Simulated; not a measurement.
# The substitutional impurity Mg_Ga in GaN (P6_3mc) at charge −1, part 2 of 2

One charge state (−1) of a substitutional impurity in GaN (P6_3mc), run in a cell of 72 host atoms with 1 Ga taken out and 1 Mg put in.

Plane-wave PAW DFT, r2SCAN; relaxation and single points of a defect supercell at fixed charge in a uniform background.

So far: Starting point; Relaxation, r2SCAN.

## Step 2: Relaxation, r2SCAN (continued)

Level of this step: plane-wave PAW DFT, r2SCAN; relaxation of all atoms of a defect supercell at fixed charge in a uniform background; PAW set soft_1.

Relaxation path:

| step | energy less that of the first step (eV) | largest force component (eV/Å) |
| --- | --- | --- |
| 1 | 0.0000 | 1.8224 |
| 2 | -1.3126 | 0.8873 |
| 3 | -1.5939 | 0.8877 |
| 4 | -1.7364 | 0.0997 |
| 5 | -1.7384 | 0.0261 |
| 6 | -1.7382 | 0.0174 |
| 7 | -1.7385 | 0.0079 |

Relaxation step 6 was tried and not accepted.

The atoms that moved most (Å, from the sites as typed, ahead of the random displacement, the mean shift of all atoms taken out):

| atom | dx | dy | dz | length |
| --- | --- | --- | --- | --- |
| N43 | -0.004 | 0.079 | -0.029 | 0.084 |
| N11 | -0.070 | -0.036 | -0.029 | 0.084 |
| N35 | 0.064 | -0.037 | -0.028 | 0.079 |
| N40 | 0.004 | -0.002 | 0.079 | 0.079 |
| Ga2 | -0.010 | 0.017 | -0.008 | 0.021 |
| Ga66 | -0.019 | 0.000 | -0.008 | 0.021 |
| Ga33 | 0.011 | -0.006 | 0.015 | 0.019 |
| Ga13 | 0.017 | 0.007 | 0.004 | 0.019 |

The largest force component ends at 0.0079 eV/Å, within the tolerance of 0.02 eV/Å. The energy fell by 1.74 eV, counted from the randomly displaced start.

Neighbours of Mg34 at the end:

| atom | distance (Å) |
| --- | --- |
| N35 | 2.022 |
| N43 | 2.026 |
| N11 | 2.026 |
| N40 | 2.043 |
| Ga41 | 3.160 |
| Ga9 | 3.160 |
| Ga33 | 3.165 |
| Ga58 | 3.173 |
| Ga26 | 3.174 |
| Ga66 | 3.174 |
| Ga2 | 3.174 |
| Ga42 | 3.176 |
| Ga10 | 3.176 |
| Ga45 | 3.179 |
| Ga13 | 3.179 |
| Ga37 | 3.183 |

## Step 3: Levels and charges at this geometry

Defect states can disperse in a cell of this size, so the energy is taken again at a 2×2×2 shifted mesh, on the relaxed structure. This run also reports how far each state near the gap is spread.

The sampling is now a 2×2×2 shifted mesh.

Input file qm1.point/input.yaml:

```yaml
crystal:
  checkpoint: "../qm1.relax.run"
  host: checkpoint
total_charge: -1
basis:
  ecutwfc: 500
  xc_grid: 2
hamiltonian:
  xc: r2scan
  pseudopotentials: { kind: paw, paw: { folder: soft_1 } }
kpoints:
  mp_grid: { grid: [2, 2, 2], shift: [0.5, 0.5, 0.5] }
scf:
  occupations: { method: fermi_dirac, width: 0.01 }
  max_iter: 60
output:
  forces: true
  eigenvalues: true
  charged_corrections:
    epsilon: [5.83, 5.83, 6.02]
    static_epsilon: [10.1, 10.1, 11.19]
    defect_position: [0.444444, 0.555556, 0.499553]
  eigenstates: { localisation: true }
  populations: true
  band_densities: [{ bands: [v1, v1] }, { bands: [c1, c1] }]
  write_density: true
  write_potential: true
  volumetric_format: npy
checkpoint:
  read: "../qm1.relax.run"
  write: "../qm1.point.run"
  compress: false
  write_wavefunctions: false
  write_every: 100000
```

Launch:

```console
> dft run input.yaml --threads 8 --pin off --max-ram 15073MiB --backend cpu --events-out ev --progress --plain --runs-dir out
```

Numbers of over 12 decimals in the logs are rounded to 6 here.

The log of the run:

```text
[...]
crystal.checkpoint: the structure is that of <dir>, a `relax` run, at its step 7: its result, under r2scan at a charge of -1 e; 72 atoms read, 0 with a starting moment; crystal.structure_sha256 for this input is
[...]
Crystal: 72 atoms, lattice volume = 818.845 Å³
Basis set: ecut = 500 eV, 20899 PW (Γ), exchange–correlation on 144×144×160 points (8 copies of the dense FFT grid, shifted against one another)
Bands: 395, of which v1, the nominal top of the filled ones, is band 323 counted from 1 (322 counted from 0)
Symmetry: 1 space group operations
[...]
k-points: 4 of 8 (time reversal used)
[...]
Stability of the state it starts from, as read at its close in the unpolarized treatment: not read negative (Ritz values of 1 − χ₀K, real part plus size of imaginary part, from 0.98 to 1.3, by its mixing steps under no symmetry)
[...]
SCF iter   7: F=-148475.607120 eV  HF=-148475.607120 eV  |F-HF|=3.68e-8  |Δ(HF+E_count)|=   5.53e-8  Δρ=2.89e-6  dr2=6.09e-8  dr2_τ=8.88e-9  ethr=1.55e-11  ⟨swp⟩=7.5  Hψ=11176  notcnv=0
SCF 1 converged in 7 iterations: F = -148475.607120 eV  dr2 = 6.09e-8
[...]
SCF converged after 7 iterations
Free energy (F): -148475.607120 eV
[...]
Internal energy: -148475.607120 eV  (E = F + TS)
E sigma→0 (E₀):  -148475.607120 eV
Fermi energy:    11.014257 eV
[...]
--- Forces (eV/Å), atoms counted from 1 ---
  atom   1  Ga    -0.01022517     0.00392500     0.00179955
  atom   2  Ga     0.00613414     0.00400033    -0.00036619
  [... 6 atoms left out ...]
  atom   9  Ga    -0.01273288    -0.00257826    -0.00367167
  [... 1 atom left out ...]
  atom  11  N      0.01323273    -0.03171788     0.00624740
  [... 1 atom left out ...]
  atom  13  Ga    -0.00440039     0.00463869     0.00155340
  [... 19 atoms left out ...]
  atom  33  Ga    -0.00701070     0.00271614     0.00836155
  atom  34  Mg    -0.02062816     0.01055588    -0.01153117
  atom  35  N      0.04397985    -0.02411722    -0.00923172
  [... 4 atoms left out ...]
  atom  40  N     -0.01673523     0.01132801     0.03587610
  atom  41  Ga    -0.00621657     0.00971341    -0.00450446
  [... 1 atom left out ...]
  atom  43  N      0.03692202     0.00241599     0.00627180
  [... 29 atoms left out ...]
  max |Σ_I F_I| component: 1.35e-2 eV/Å
[...]
F Makov-Payne    = n/a  (the rows are of the electrons' constant alone; dft place-levels tells what screens the charge)
[...]
--- Band table (eV) ---
[...]
[... further k-points left out ...]
--- Löwdin populations: 72 sites ---
  site symbol       q [e]
     0     Ga     12.1611
     1     Ga     12.1824
  [... 6 atoms left out ...]
     8     Ga     12.1825
  [... 1 atom left out ...]
    10      N      6.0125
  [... 1 atom left out ...]
    12     Ga     12.1827
  [... 19 atoms left out ...]
    32     Ga     12.1822
    33     Mg      8.3696
    34      N      6.0132
  [... 4 atoms left out ...]
    39      N      6.0069
    40     Ga     12.1826
  [... 1 atom left out ...]
    42      N      6.0126
  [... 29 atoms left out ...]
  spilling = 0.001876 (of n_electrons = 646.000000)
--- Band densities, each state counted as filled ---
  window                                       electrons  max residual (eV)  cut levels
  bands: [v1, v1]                               2.000000             2.2e-9           0
  bands: [c1, c1]                               2.000000             1.3e-4           0
```

The job ended after 1.9 min (8 threads of Arm Neoverse V1, shared host; peak memory 7.3 GiB; 15 min of CPU time).

Under r2SCAN at a 2×2×2 shifted mesh the largest force component on this structure is 0.04 eV/Å.

States next to the filling edge at the first k-point, on the run's own zero (eigenstates.tsv). The participation number counts the atoms that a state is spread over, of 72; bands count from 0.

| spin | band | energy (eV) | occupation | participation | largest share on | share |
| --- | --- | --- | --- | --- | --- | --- |
| both | 317 | 8.773 | 2.00 | 41.0 | N35 | 0.05 |
| both | 318 | 8.830 | 2.00 | 45.4 | N43 | 0.05 |
| both | 319 | 8.911 | 2.00 | 36.0 | N11 | 0.07 |
| both | 320 | 8.946 | 2.00 | 35.7 | N11 | 0.08 |
| both | 321 | 9.132 | 2.00 | 28.7 | N40 | 0.12 |
| both | 322 | 9.221 | 2.00 | 18.4 | N35 | 0.16 |
| both | 323 | 13.277 | 0.00 | 68.3 | N55 | 0.02 |
| both | 324 | 14.041 | 0.00 | 59.8 | N31 | 0.03 |
| both | 325 | 14.109 | 0.00 | 59.7 | N36 | 0.03 |
| both | 326 | 14.322 | 0.00 | 68.2 | Ga53 | 0.02 |
| both | 327 | 14.353 | 0.00 | 63.7 | Ga6 | 0.03 |

Under r2SCAN at the first k-point of a 2×2×2 shifted mesh, the highest filled state is spread over 18 of 72 atoms, and the lowest empty one, 4.06 eV above it, is spread over 68 of 72 atoms.

Löwdin populations of the atoms near the centre, and their excess over far atoms of the same element, which can also hold differences between inequivalent host sites (the log counts sites from 0):

| atom | distance from the centre (Å) | electrons | excess |
| --- | --- | --- | --- |
| Mg34 | 0.01 | 8.370 | - |
| N11 | 2.02 | 6.013 | 0.184 |
| N35 | 2.02 | 6.013 | 0.185 |
| N43 | 2.03 | 6.013 | 0.184 |
| N40 | 2.04 | 6.007 | 0.179 |
| Ga9 | 3.16 | 12.183 | 0.023 |
| Ga2 | 3.17 | 12.182 | 0.023 |
| Ga41 | 3.17 | 12.183 | 0.023 |

Smooth density of the highest filled band in the ac plane at fractional y = 0.556, through the centre, with atoms of Ga and N and Mg within 0.45 Å of it.

Values in units of 1e-2 Å⁻³, 13 rows by 16 columns, each cell a mean:
```
0.1 0.1 0.1 0.1 0.2 0.1 0.1 0.2 0.1 0.2 0.1 0.0 0.1 0.0 0.1 0.2
0.0 0.0 0.0 0.0 0.1 0.0 0.0 0.0 0.0 0.1 0.0 0.0 0.0 0.0 0.0 0.1
0.0 0.0 0.0 0.0 0.0 0.1 0.1 0.0 0.1 0.0 0.0 0.0 0.0 0.0 0.0 0.0
0.3 0.8 1.0 0.3 0.0 0.3 1.7 1.7 0.9 0.1 0.1 0.6 0.9 0.8 0.1 0.0
0.2 0.6 0.5 0.2 0.0 0.1 0.6 0.7 0.5 0.1 0.0 0.4 0.5 0.7 0.1 0.0
0.0 0.1 0.1 0.0 0.1 0.1 0.0 0.1 0.1 0.1 0.0 0.0 0.1 0.0 0.0 0.0
0.3 1.1 1.0 0.2 0.8 1.0 0.3 0.5 0.6 1.1 0.5 0.3 1.7 0.4 0.4 0.4
0.4 0.0 0.1 0.3 1.0 1.2 0.3 0.1 0.7 1.4 0.6 0.2 0.0 0.1 0.5 0.6
0.0 0.0 0.0 0.0 0.1 0.1 0.0 0.0 0.1 0.1 0.1 0.0 0.0 0.0 0.0 0.1
0.1 0.1 0.4 0.2 0.0 0.2 0.4 0.3 0.4 0.1 0.0 0.3 0.2 0.2 0.1 0.0
0.7 2.0 2.4 0.6 0.0 0.5 3.2 3.2 1.8 0.2 0.1 1.4 2.0 2.1 0.3 0.1
0.2 0.2 0.1 0.1 0.0 0.1 0.3 0.2 0.2 0.0 0.0 0.1 0.1 0.3 0.1 0.0
0.0 0.2 0.1 0.0 0.0 0.0 0.1 0.3 0.0 0.0 0.0 0.0 0.2 0.1 0.0 0.0
```
Columns run along a (9.5 Å), rows up along c (10.4 Å). Atoms in or near the plane, at fractional coordinates: Ga at (0.11, 0.50), N at (0.11, 0.19), Ga at (0.11, 0.00), N at (0.11, 0.69), Mg at (0.45, 0.50), N at (0.45, 0.19), Ga at (0.45, 0.00), N at (0.45, 0.70), Ga at (0.78, 0.50), N at (0.78, 0.19), Ga at (0.78, 0.00), N at (0.78, 0.69).

Smooth density of the lowest empty band in the ac plane at fractional y = 0.556, through the centre, with atoms of Ga and N and Mg within 0.45 Å of it.

Values in units of 1e-2 Å⁻³, 13 rows by 16 columns, each cell a mean:
```
 0.1  0.1  0.2  0.1  0.1  0.1  0.2  0.1  0.2  0.1  0.1  0.2  0.1  0.2  0.1  0.1
 0.1  0.2  0.2  0.1  0.1  0.1  0.1  0.2  0.1  0.1  0.1  0.1  0.2  0.2  0.1  0.1
 0.2  0.1  0.1  0.2  0.3  0.1  0.1  0.1  0.1  0.2  0.3  0.1  0.1  0.1  0.3  0.4
 0.2  1.9  1.5  0.1  0.2  0.1  1.1  2.2  0.4  0.1  0.1  0.4  2.2  1.0  0.1  0.2
 0.1  1.2  0.9  0.1  0.1  0.1  0.3  0.5  0.1  0.1  0.1  0.3  1.3  0.6  0.1  0.1
 0.2  0.2  0.2  0.2  0.2  0.1  0.0  0.0  0.1  0.1  0.2  0.2  0.1  0.2  0.2  0.2
 0.1 -0.2 -0.1  0.2  0.1  0.0  0.0  0.0  0.0  0.1  0.1  0.2 -0.4  0.1  0.1  0.1
 0.1  0.2  0.2  0.1  0.1  0.0  0.0  0.0  0.0  0.0  0.1  0.1  0.2  0.1  0.1  0.1
 0.2  0.1  0.1  0.1  0.2  0.2  0.1  0.1  0.1  0.2  0.2  0.1  0.1  0.1  0.2  0.2
 0.1  0.4  0.4  0.1  0.3  0.2  0.3  0.5  0.1  0.3  0.3  0.1  0.5  0.2  0.2  0.4
 0.2  2.4  1.9  0.1  0.2  0.1  1.4  2.7  0.5  0.1  0.1  0.5  2.6  1.4  0.1  0.1
 0.1  0.3  0.3  0.1  0.2  0.1  0.2  0.4  0.1  0.2  0.2  0.1  0.4  0.2  0.1  0.2
 0.3 -0.1  0.0  0.3  0.1  0.2  0.2 -0.3  0.3  0.2  0.2  0.3 -0.3  0.2  0.2  0.2
```
Columns run along a (9.5 Å), rows up along c (10.4 Å). Atoms in or near the plane, at fractional coordinates: Ga at (0.11, 0.50), N at (0.11, 0.19), Ga at (0.11, 0.00), N at (0.11, 0.69), Mg at (0.45, 0.50), N at (0.45, 0.19), Ga at (0.45, 0.00), N at (0.45, 0.70), Ga at (0.78, 0.50), N at (0.78, 0.19), Ga at (0.78, 0.00), N at (0.78, 0.69).

Valence density in the ac plane at fractional y = 0.556, through the centre, with atoms of Ga and N and Mg within 0.45 Å of it. It is the smooth field of the valence electrons, not physical close to the nuclei.

Values in e/Å³, 13 rows by 16 columns, each cell a mean:
```
 0  6  5  0  0  0  3  8  1  0  0  1  8  2  0  0
 0  0  0  0  0  0  0  0  0  0  0  0  0  0  0  0
 0  0  0  0  0  0  0  0  0  0  0  0  0  0  0  0
 1  2  2  1  0  0  2  3  1  0  0  1  3  2  0  0
 0  2  2  0  0  0  1  2  1  0  0  1  2  1  0  0
 0  2  2  0  0  0  1  2  0  0  0  1  2  1  0  0
 1 15 13  1  0  0  6 16  1  0  0  2 22  4  0  0
 0  1  1  0  0  0  0  0  0  0  0  0  1  0  0  0
 0  0  0  0  0  0  0  0  0  0  0  0  0  0  0  0
 0  1  1  0  0  0  1  1  0  0  0  1  1  1  0  0
 1  3  3  1  0  0  2  3  1  0  0  1  3  2  0  0
 0  1  1  0  0  0  1  1  0  0  0  0  1  1  0  0
 1 12 10  0  0  0  5 16  1  0  0  1 17  4  0  0
```
Columns run along a (9.5 Å), rows up along c (10.4 Å). Atoms in or near the plane, at fractional coordinates: Ga at (0.11, 0.50), N at (0.11, 0.19), Ga at (0.11, 0.00), N at (0.11, 0.69), Mg at (0.45, 0.50), N at (0.45, 0.19), Ga at (0.45, 0.00), N at (0.45, 0.70), Ga at (0.78, 0.50), N at (0.78, 0.19), Ga at (0.78, 0.00), N at (0.78, 0.69).

From the caveats of place-levels on the r2SCAN run of this state at a 2×2×2 shifted mesh, each cut to its opening words:

- charge −1: how wide its charge is, is not read beside other atoms or cores, and a band state would take no correction

## Step 4: What came out

```yaml
charge: −1
total_moment: none, the run has no spin polarisation
energy_gained_in_the_first_finished_relaxation_of_this_state_as_set_up: 1.74 eV, from the randomly displaced start
largest_displacement_from_the_ideal_sites: 0.08 Å
neighbours_of_mg34: N 2.02, N 2.03, N 2.03, N 2.04, Ga 3.16, Ga 3.16, Ga 3.16, Ga 3.17, Ga 3.17, Ga 3.17, Ga 3.17, Ga 3.18, Ga 3.18, Ga 3.18 Å
move_of_mg34_off_its_site: 0.01 Å
highest_filled_state_at_the_first_k_point: spread over 18 of 72 atoms
lowest_empty_state_at_the_first_k_point: 4.06 eV above it, spread over 68 of 72 atoms
```

In words: At charge −1 the cell relaxes by 1.74 eV from its start (a figure that depends in part on that start) in its first finished relaxation; after the last one (r2SCAN) atoms stand up to 0.08 Å from the ideal sites; at the first k-point the highest filled state is spread over 18 of 72 atoms and the lowest empty one lies 4.06 eV above it. place-levels (r2SCAN) holds charge −1 at 0 μB, and puts (0/−1) at 0.10 eV above the valence top, with a gap of 2.35 eV. The energy fell by 1.738 eV from the randomly displaced start; against the sites as typed, N43 ends farthest off, by 0.08 Å, once the mean shift is taken out. Against a neutral run at the same places, place-levels reads the difference in charge as wide (2.78 Å where it is widest against the cell, wide from 1.43 Å); the carrier so read can be that of either run. Keep in mind: r2SCAN makes the gap too small and tends to spread out bound carriers.

[Logs are printed without paths, hosts, clocks, repeated set-up lines and the standing remarks that a program may print on its own settings, such as how far it seeks lower states.]

[Hosts, paths, dates, database ids (printed as entryN), source tags and the programs' standing remarks are cut or masked in the printed files.]

[A defect's name tells the site on which it was built; relaxed atoms can leave that site.]

[For some hosts the program warned that the k-mesh of the response run may be too coarse for force constants and the static dielectric constant; such warnings are not shown here.]
